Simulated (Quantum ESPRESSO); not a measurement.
# Monolayer TlF: surface electronic structure, part 9 of 11

Aim: the bands that angle-resolved photoemission would see on monolayer TlF, and the vacuum level.

Quantum ESPRESSO 7.5; DFT, PBE, plane waves, ultrasoft GBRV pseudopotentials, scalar-relativistic (the session's first sound run).

So far, gap on the k-mesh (eV): step 2 (the crystal that the slab is cut from) 1.94; step 3 (relaxing the atoms) 2.71; step 8 (with spin–orbit coupling: self-consistent run) 2.65; step 11 (before relaxation: self-consistent run) 2.71.

## 13. Before relaxation: bands

The bands are solved at chosen points on the fixed potential, and their plane-wave coefficients give each state's share by layer.

The input, bands.in:

```
&control
  calculation = 'bands'
  prefix = 'pes'
  outdir = './tmp'
  pseudo_dir = './pp'
  verbosity = 'high'
/
&system
  ibrav = 0
  nat = 2
  ntyp = 2
  ecutwfc = 40.0
  ecutrho = 200.0
  occupations = 'smearing'
  nbnd = 18
  smearing = 'fd'
  degauss = 0.00147
/
&electrons
  conv_thr = 2e-09
  mixing_beta = 0.3
  electron_maxstep = 120
  mixing_mode = 'local-TF'
  diago_full_acc = .true.
/
ATOMIC_SPECIES
Tl 204.3800 tl_pbe_v1.2.uspp.F.UPF
F 18.9984 f_pbe_v1.4.uspp.F.UPF
CELL_PARAMETERS angstrom
 3.775825241 -0.000000000 0.000000000
 -0.222641726 3.769255485 0.000000000
 0.000000000 0.000000000 15.000000000
ATOMIC_POSITIONS crystal
Tl 0.500000000 0.500000000 0.500000000
F 0.000000000 0.000000000 0.500000000
K_POINTS crystal
48
 0.50000000 0.00000000 0.00000000 1
 0.45833333 0.00000000 0.00000000 1
 0.41666667 0.00000000 0.00000000 1
 0.37500000 0.00000000 0.00000000 1
 0.33333333 0.00000000 0.00000000 1
 0.29166667 0.00000000 0.00000000 1
 ! [... 40 more points ...]
 0.05555556 0.05555556 0.00000000 1
 0.02777778 0.02777778 0.00000000 1
```

Started as:

```bash
OMP_NUM_THREADS=1 mpirun -n 8 pw.x -nk 8 -in bands.in > bands.out
```

The log of the run:

```text
[banner, memory and clock lines left out]
Program PWSCF v.7.5 starts

          URL

     Atomic positions and unit cell read from directory:
     ./tmp/pes.save/

     Message from routine setup:
     using ibrav=0 with symmetry is DISCOURAGED, use correct ibrav instead

     G-vector sticks info

     bravais-lattice index     =            0
     lattice parameter (alat)  =       7.1353  a.u.
     unit-cell volume          =    1440.6395 (a.u.)^3
     number of atoms/cell      =            2
     number of atomic types    =            2
     number of electrons       =        20.00
     number of Kohn-Sham states=           18
     kinetic-energy cutoff     =      40.0000  Ry
     charge density cutoff     =     200.0000  Ry
     Exchange-correlation=  SLA  PW   PBX  PBC
                           (   1   4   3   4   0   0   0)

     celldm(1)=   7.135276  celldm(2)=   0.000000  celldm(3)=   0.000000
     celldm(4)=   0.000000  celldm(5)=   0.000000  celldm(6)=   0.000000

     crystal axes: (cart. coord. in units of alat)
               a(1) = (   1.000000  -0.000000   0.000000 )
               a(2) = (  -0.058965   0.998260   0.000000 )
               a(3) = (   0.000000   0.000000   3.972641 )

     reciprocal axes: (cart. coord. in units 2 pi/alat)
               b(1) = (  1.000000  0.059068 -0.000000 )
               b(2) = (  0.000000  1.001743 -0.000000 )
               b(3) = ( -0.000000 -0.000000  0.251722 )

     PseudoPot. # 1 for Tl read from file:
     ./pp/tl_pbe_v1.2.uspp.F.UPF
     Pseudo is Ultrasoft + core correction, Zval = 13.0
     Generated by new atomic code, or converted to UPF format
     Using radial grid of  899 points,  6 beta functions with:
                l(1) =   0
                l(2) =   0
                l(3) =   1
                l(4) =   1
                l(5) =   2
                l(6) =   2
     Q(r) pseudized with  6 coefficients,  rinner =    1.100   1.100   1.100
                                                       1.100   1.100

     PseudoPot. # 2 for F  read from file:
     ./pp/f_pbe_v1.4.uspp.F.UPF
     Pseudo is Ultrasoft, Zval =  7.0
     Generated by new atomic code, or converted to UPF format
     Using radial grid of  799 points,  4 beta functions with:
                l(1) =   0
                l(2) =   0
                l(3) =   1
                l(4) =   1
     Q(r) pseudized with  8 coefficients,  rinner =    0.950   0.950   0.950

     atomic species   valence    mass     pseudopotential
     Tl               13.00   204.38000     Tl( 1.00)
     F                 7.00    18.99840     F ( 1.00)

      4 Sym. Ops., with inversion, found

                                    s                        frac. trans.

      isym =  1     identity

 cryst.   s( 1) = (     1          0          0      )
                  (     0          1          0      )
                  (     0          0          1      )

 cart.    s( 1) = (  1.0000000  0.0000000  0.0000000 )
                  (  0.0000000  1.0000000  0.0000000 )
                  (  0.0000000  0.0000000  1.0000000 )

      isym =  2     180 deg rotation - cart. axis [0,0,1]

 cryst.   s( 2) = (    -1          0          0      )
                  (     0         -1          0      )
                  (     0          0          1      )

 cart.    s( 2) = ( -1.0000000 -0.0000000  0.0000000 )
                  (  0.0000000 -1.0000000  0.0000000 )
                  (  0.0000000  0.0000000  1.0000000 )

      isym =  3     inversion

 cryst.   s( 3) = (    -1          0          0      )
                  (     0         -1          0      )
                  (     0          0         -1      )

 cart.    s( 3) = ( -1.0000000 -0.0000000  0.0000000 )
                  (  0.0000000 -1.0000000  0.0000000 )
                  (  0.0000000  0.0000000 -1.0000000 )

      isym =  4     inv. 180 deg rotation - cart. axis [0,0,1]

 cryst.   s( 4) = (     1          0          0      )
                  (     0          1          0      )
                  (     0          0         -1      )

 cart.    s( 4) = (  1.0000000  0.0000000  0.0000000 )
                  (  0.0000000  1.0000000  0.0000000 )
                  (  0.0000000  0.0000000 -1.0000000 )

   Cartesian axes

     site n.     atom                  positions (alat units)
         1        Tl     tau(   1) = (   0.4705175   0.4991300   1.9863207  )
         2        F      tau(   2) = (   0.0000000   0.0000000   1.9863207  )

   Crystallographic axes

     site n.     atom                  positions (cryst. coord.)
         1        Tl     tau(   1) = (  0.5000000  0.5000000  0.5000000  )
         2        F      tau(   2) = (  0.0000000  0.0000000  0.5000000  )

     number of k points=    48  Fermi-Dirac smearing, width (Ry)=  0.0015
                       cart. coord. in units 2pi/alat
        k(    1) = (   0.5000000   0.0295339   0.0000000), wk =   0.0416667
        k(    2) = (   0.4583333   0.0270728   0.0000000), wk =   0.0416667
        k(    3) = (   0.4166667   0.0246116   0.0000000), wk =   0.0416667
        k(    4) = (   0.3750000   0.0221504   0.0000000), wk =   0.0416667
        k(    5) = (   0.3333333   0.0196893   0.0000000), wk =   0.0416667
        k(    6) = (   0.2916667   0.0172281   0.0000000), wk =   0.0416667
        k(    7) = (   0.2500000   0.0147670   0.0000000), wk =   0.0416667
        k(    8) = (   0.2083333   0.0123058   0.0000000), wk =   0.0416667
        k(    9) = (   0.1666667   0.0098446   0.0000000), wk =   0.0416667
        k(   10) = (   0.1250000   0.0073835   0.0000000), wk =   0.0416667
        k(   11) = (   0.0833333   0.0049223   0.0000000), wk =   0.0416667
        k(   12) = (   0.0416667   0.0024612   0.0000000), wk =   0.0416667
        k(   13) = (   0.0000000   0.0000000   0.0000000), wk =   0.0416667
        k(   14) = (   0.0277778  -0.0261854   0.0000000), wk =   0.0416667
        k(   15) = (   0.0555556  -0.0523708   0.0000000), wk =   0.0416667
        k(   16) = (   0.0833333  -0.0785563   0.0000000), wk =   0.0416667
[...]
cryst. coord.
[...]
k(   41) = (   0.2222222   0.2222222   0.0000000), wk =   0.0416667
        k(   42) = (   0.1944444   0.1944444   0.0000000), wk =   0.0416667
        k(   43) = (   0.1666667   0.1666667   0.0000000), wk =   0.0416667
        k(   44) = (   0.1388889   0.1388889   0.0000000), wk =   0.0416667
        k(   45) = (   0.1111111   0.1111111   0.0000000), wk =   0.0416667
        k(   46) = (   0.0833333   0.0833333   0.0000000), wk =   0.0416667
        k(   47) = (   0.0555556   0.0555556   0.0000000), wk =   0.0416667
        k(   48) = (   0.0277778   0.0277778   0.0000000), wk =   0.0416667

     Dense  grid:    68735 G-vectors     FFT dimensions: (  36,  36, 128)

     Smooth grid:    49269 G-vectors     FFT dimensions: (  30,  30, 120)

     Dynamical RAM for                 wfc:       1.69 MB

     Dynamical RAM for     wfc (w. buffer):       1.69 MB

     Dynamical RAM for           str. fact:       2.10 MB

     Dynamical RAM for           local pot:       0.00 MB

     Dynamical RAM for          nlocal pot:       2.44 MB

     Dynamical RAM for                qrad:       2.27 MB

     Dynamical RAM for          rho,v,vnew:       6.94 MB

     Dynamical RAM for           G-vectors:       4.31 MB

     Dynamical RAM for          h,s,v(r/c):       0.06 MB

     Dynamical RAM for          <psi|beta>:       0.01 MB

     Dynamical RAM for                 psi:       3.38 MB

     Dynamical RAM for                hpsi:       3.38 MB

     Dynamical RAM for                spsi:       3.38 MB

     Dynamical RAM for      wfcinit/wfcrot:       3.39 MB

     Dynamical RAM for           addusdens:      25.43 MB

     Check: negative core charge=   -0.000005

     The potential is recalculated from file :
     ./tmp/pes.save/charge-density

     negative rho (up, down):  5.295E-02 0.000E+00
     Starting wfcs are   13 randomized atomic wfcs +    5 random wfcs

     Band Structure Calculation
     Davidson diagonalization with overlap

     Computing kpt #:     1  of     6 on this pool

     Computing kpt #:     2  of     6 on this pool

     Computing kpt #:     3  of     6 on this pool

     Computing kpt #:     4  of     6 on this pool

     Computing kpt #:     5  of     6 on this pool

     Computing kpt #:     6  of     6 on this pool

     ethr =  1.00E-11,  avg # of iterations = 58.8

     End of band structure calculation

          k = 0.5000 0.0295 0.0000 (  6170 PWs)   bands (ev):

   -23.4332 -12.4845 -12.4061 -12.2977 -12.2833 -12.1964  -7.7154  -4.7993
    -4.6978  -2.7336   0.3728   0.7858   4.1019   4.1158   4.2444   5.1213
     5.3173   5.4988

          k = 0.4583 0.0271 0.0000 (  6158 PWs)   bands (ev):

   -23.4341 -12.4829 -12.4045 -12.2977 -12.2801 -12.1995  -7.7071  -4.8047
    -4.7071  -2.7986   0.4652   0.7648   3.7574   4.0757   4.6287   5.0145
     5.1120   5.6564

          k = 0.4167 0.0246 0.0000 (  6159 PWs)   bands (ev):

   -23.4369 -12.4784 -12.4000 -12.2979 -12.2710 -12.2088  -7.6818  -4.8205
    -4.7344  -2.9739   0.7059   0.7220   3.3785   3.9833   4.6111   5.1468
     5.1527   5.7092

          k = 0.3750 0.0222 0.0000 (  6156 PWs)   bands (ev):

   -23.4414 -12.4713 -12.3928 -12.2981 -12.2566 -12.2232  -7.6393  -4.8456
    -4.7776  -3.2200   0.6190   1.0996   3.0376   3.8236   4.2821   5.2823
     5.6496   5.7885

          k = 0.3333 0.0197 0.0000 (  6145 PWs)   bands (ev):

   -23.4472 -12.4621 -12.3835 -12.2983 -12.2471 -12.2325  -7.5792  -4.8782
    -4.8337  -3.5024   0.5161   1.5526   2.7429   3.6283   3.9865   5.4881
     5.8127   6.2559

          k = 0.2917 0.0172 0.0000 (  6147 PWs)   bands (ev):

   -23.4539 -12.4518 -12.3729 -12.2984 -12.2675 -12.2118  -7.5014  -4.9161
    -4.8989  -3.7986   0.4081   2.0022   2.5406   3.4279   3.7384   5.6861
     5.8902   6.7807

          k = 0.2500 0.0148 0.0000 (  6146 PWs)   bands (ev):

   -23.4611 -12.4411 -12.3616 -12.2983 -12.2918 -12.1870  -7.4065  -4.9693
    -4.9566  -4.0943   0.3035   2.0984   2.7286   3.2402   3.5737   5.7909
     5.9677   6.5897

          k = 0.2083 0.0123 0.0000 (  6153 PWs)   bands (ev):

   -23.4683 -12.4308 -12.3508 -12.3163 -12.2977 -12.1615  -7.2963  -5.0410
    -4.9970  -4.3792   0.2081   1.9443   2.9985   3.0741   3.6836   5.7908
     6.0414   6.4006

          k = 0.1667 0.0098 0.0000 (  6150 PWs)   bands (ev):

[...]
6.0980   6.2591

          k = 0.1250 0.0074 0.0000 (  6160 PWs)   bands (ev):

[...]
6.0745   6.2301

          k = 0.0833 0.0049 0.0000 (  6158 PWs)   bands (ev):

[...]
6.0023   6.2927

          k = 0.0417 0.0025 0.0000 (  6152 PWs)   bands (ev):

[...]
5.9544   6.4023

          k = 0.0000 0.0000 0.0000 (  6151 PWs)   bands (ev):

[...]
5.9428   6.4885

          k = 0.0278-0.0262 0.0000 (  6157 PWs)   bands (ev):

[...]
5.9926   6.3697

          k = 0.0556-0.0524 0.0000 (  6159 PWs)   bands (ev):

[...]
6.0565   6.0883

          k = 0.0833-0.0786 0.0000 (  6145 PWs)   bands (ev):

[...]
k = 0.1111-0.1047 0.0000 (  6149 PWs)   bands (ev):

[...]
k = 0.1389-0.1309 0.0000 (  6139 PWs)   bands (ev):

[...]
k = 0.1667-0.1571 0.0000 (  6137 PWs)   bands (ev):

[...]
k = 0.1944-0.1833 0.0000 (  6137 PWs)   bands (ev):

[...]
k = 0.2222-0.2095 0.0000 (  6131 PWs)   bands (ev):

[...]
k = 0.2500-0.2357 0.0000 (  6154 PWs)   bands (ev):

[...]
k = 0.2778-0.2619 0.0000 (  6146 PWs)   bands (ev):

[...]
k = 0.3056-0.2880 0.0000 (  6148 PWs)   bands (ev):

[...]
k = 0.3333-0.3142 0.0000 (  6146 PWs)   bands (ev):

[...]
k = 0.3611-0.3404 0.0000 (  6156 PWs)   bands (ev):

[...]
k = 0.3889-0.3666 0.0000 (  6166 PWs)   bands (ev):

[...]
k = 0.4167-0.3928 0.0000 (  6166 PWs)   bands (ev):

[...]
k = 0.4444-0.4190 0.0000 (  6166 PWs)   bands (ev):

[...]
k = 0.4722-0.4452 0.0000 (  6168 PWs)   bands (ev):

[...]
k = 0.5000-0.4713 0.0000 (  6172 PWs)   bands (ev):

[...]
k = 0.4722 0.5009 0.0000 (  6162 PWs)   bands (ev):

[...]
k = 0.4444 0.4715 0.0000 (  6156 PWs)   bands (ev):

[...]
k = 0.4167 0.4420 0.0000 (  6158 PWs)   bands (ev):

[...]
k = 0.2222 0.2357 0.0000 (  6150 PWs)   bands (ev):

[...]
6.1668   7.1213

          k = 0.1944 0.2063 0.0000 (  6160 PWs)   bands (ev):

[...]
6.0577   6.8695

          k = 0.1667 0.1768 0.0000 (  6134 PWs)   bands (ev):

[...]
5.9455   6.6520

          k = 0.1389 0.1473 0.0000 (  6144 PWs)   bands (ev):

[...]
5.8395   6.4718

          k = 0.1111 0.1179 0.0000 (  6160 PWs)   bands (ev):

   -23.4742 -12.4095 -12.3525 -12.3349 -12.3022 -12.1457  -7.1818  -5.1912
    -5.0347  -4.5591   0.1158   1.7778   2.9210   2.9754   4.8084   5.1658
     5.7467   6.3346

          k = 0.0833 0.0884 0.0000 (  6174 PWs)   bands (ev):

   -23.4802 -12.4077 -12.3665 -12.3312 -12.2968 -12.1230  -7.0698  -5.1666
    -5.0664  -4.8609   0.0529   1.6608   2.8157   2.8741   5.1835   5.5492
     5.6713   6.2576

          k = 0.0556 0.0589 0.0000 (  6165 PWs)   bands (ev):

   -23.4848 -12.4065 -12.3763 -12.3284 -12.2926 -12.1039  -6.9506  -5.1495
    -5.1238  -5.0910   0.0087   1.5765   2.7406   2.7980   5.5418   5.6160
     5.7980   6.2904

          k = 0.0278 0.0295 0.0000 (  6157 PWs)   bands (ev):

   -23.4877 -12.4058 -12.3824 -12.3266 -12.2899 -12.0911  -6.8512  -5.3127
    -5.1395  -5.1064  -0.0176   1.5258   2.6956   2.7512   5.5824   5.8269
     5.8713   6.4214

     XML data file, pseudopotentials, collected wavefunctions

                                        0.00s GPU  (     434 calls)
```

Wall time 23 s (8 MPI ranks of Arm Neoverse N1, shared host).

A(k,E), total over k along the path and E. Zero: valence-band maximum.

Ten even steps from '_' (0.0 eV⁻¹) to '@' (3.3 eV⁻¹), each cell a mean:
```
__--::==##++..__..++@@%%====--++======--..____**%%##%%**..__
____::==..--%%%%%%==__..++..____..++**++##%%##====--__::##%%
______--====..____----==__--==**%%==::--==--______..====..__
__..==______==--==..______..==::__________::==..________----
**%%--..______________::==--__________________::==--________
::____::==============::__________________________..========
____________________________________________________________
____________________________________________________________
____________________________________________________________
____________________________________________________________
====..________________________________________::..__________
____--::________________====--____________..==::::--________
______::--__________--==____..==..______::--________==______
@@@@@@%%%%@@##**%%@@++======++++%%@@++##**====++====++@@%%++
________..--++**++++++====--..____..--....::============++##
__________________________..--==##%%####**..________________
____________====----______::====..______--==..__________--==
____::==++==______..==----::________________--==----====..__
--==::______________________________________________________
____________________________________________________________
____________________________________________________________
____________________________________________________________
```
Columns: k along the path (Å⁻¹) from 0 to 3.19 (not evenly spaced); rows upwards: E (eV) from -7.26 to 6.14.

Peaks of A(k,E) at the labelled points: for each region the eleven nearest the zero at most, each over 6 % of that point's highest, and the highest may be left out; weight and spread sum the levels within three half widths or 0.3 eV, so near peaks share levels. Peaks of the spectral function, the first 40 of 70 rows:

| point | weight on | E (eV) | A (1/eV) | weight near the peak | rms spread of levels (eV) |
| --- | --- | --- | --- | --- | --- |
| S | total | -4.98 | 6.371 | 1 | 0 |
| S | total | -2.06 | 7.657 | 2 | 0.051 |
| S | total | -1.96 | 7.562 | 2 | 0.051 |
| S | total | 0 | 6.367 | 1 | 0 |
| S | total | 3.1 | 6.281 | 1 | 0 |
| S | total | 3.52 | 6.456 | 1 | 0 |
| S | top | -4.98 | 1.329 | 0.209 | 0 |
| S | top | -2.06 | 1.567 | 0.297 | 0.042 |
| S | top | 0 | 0.928 | 0.146 | 0 |
| S | top | 3.1 | 1.851 | 0.292 | 0 |
| S | top | 3.52 | 3.035 | 0.473 | 0 |
| S | middle | -4.98 | 3.713 | 0.583 | 0 |
| S | middle | -2.06 | 4.524 | 1.406 | 0.049 |
| S | middle | -1.96 | 6.196 | 1.406 | 0.049 |
| S | middle | 0 | 4.51 | 0.709 | 0 |
| S | middle | 3.1 | 2.569 | 0.414 | 0 |
| Γ | total | -4.08 | 6.321 | 1 | 0 |
| Γ | total | -2.64 | 6.697 | 3 | 0.123 |
| Γ | total | -2.38 | 12 | 3 | 0.123 |
| Γ | total | 2.7 | 6.164 | 1 | 0 |
| Γ | total | 4.24 | 6.346 | 1 | 0 |
| Γ | total | 5.44 | 9.796 | 2 | 0.027 |
| Γ | top | -4.08 | 1.57 | 0.249 | 0 |
| Γ | top | -2.64 | 0.558 | 0.414 | 0.104 |
| Γ | top | -2.38 | 2.088 | 0.414 | 0.104 |
| Γ | top | 2.7 | 2.741 | 0.445 | 0 |
| Γ | top | 4.24 | 1.023 | 0.161 | 0 |
| Γ | top | 5.46 | 2.071 | 0.406 | 0.027 |
| Γ | middle | -4.08 | 3.181 | 0.503 | 0 |
| Γ | middle | -2.64 | 5.58 | 2.171 | 0.125 |
| Γ | middle | -2.4 | 8.089 | 2.171 | 0.125 |
| Γ | middle | 2.7 | 0.501 | 0.081 | 0 |
| N | total | -3.26 | 7.427 | 2 | 0.056 |
| N | total | -3.16 | 7.309 | 2 | 0.056 |
| N | total | -2.42 | 6.439 | 1 | 0 |
| N | total | -2.06 | 6.495 | 1 | 0 |
| N | total | 5 | 7.885 | 2 | 0.044 |
| N | total | 5.06 | 7.922 | 2 | 0.044 |
| N | total | 5.74 | 6.426 | 1 | 0 |
| N | top | -3.26 | 0.755 | 0.205 | 0.056 |

Levels are drawn here with a half width of 0.05 eV, so heights of A(k,E) don't compare between steps with other widths.

(Part 9 of 11 ends here.)

[Logs are printed without paths, hosts, clocks, repeated set-up lines and the standing remarks that a program may print on its own settings, such as how far it seeks lower states.]

[Hosts, paths, dates, database ids (printed as entryN), source tags and the programs' standing remarks are cut or masked in the printed files.]

[Maps of the electrostatic potential energy from the unnamed code leave out the sawtooth potential of an applied field or a dipole correction, so their vacuum need not be flat; work functions include it.]
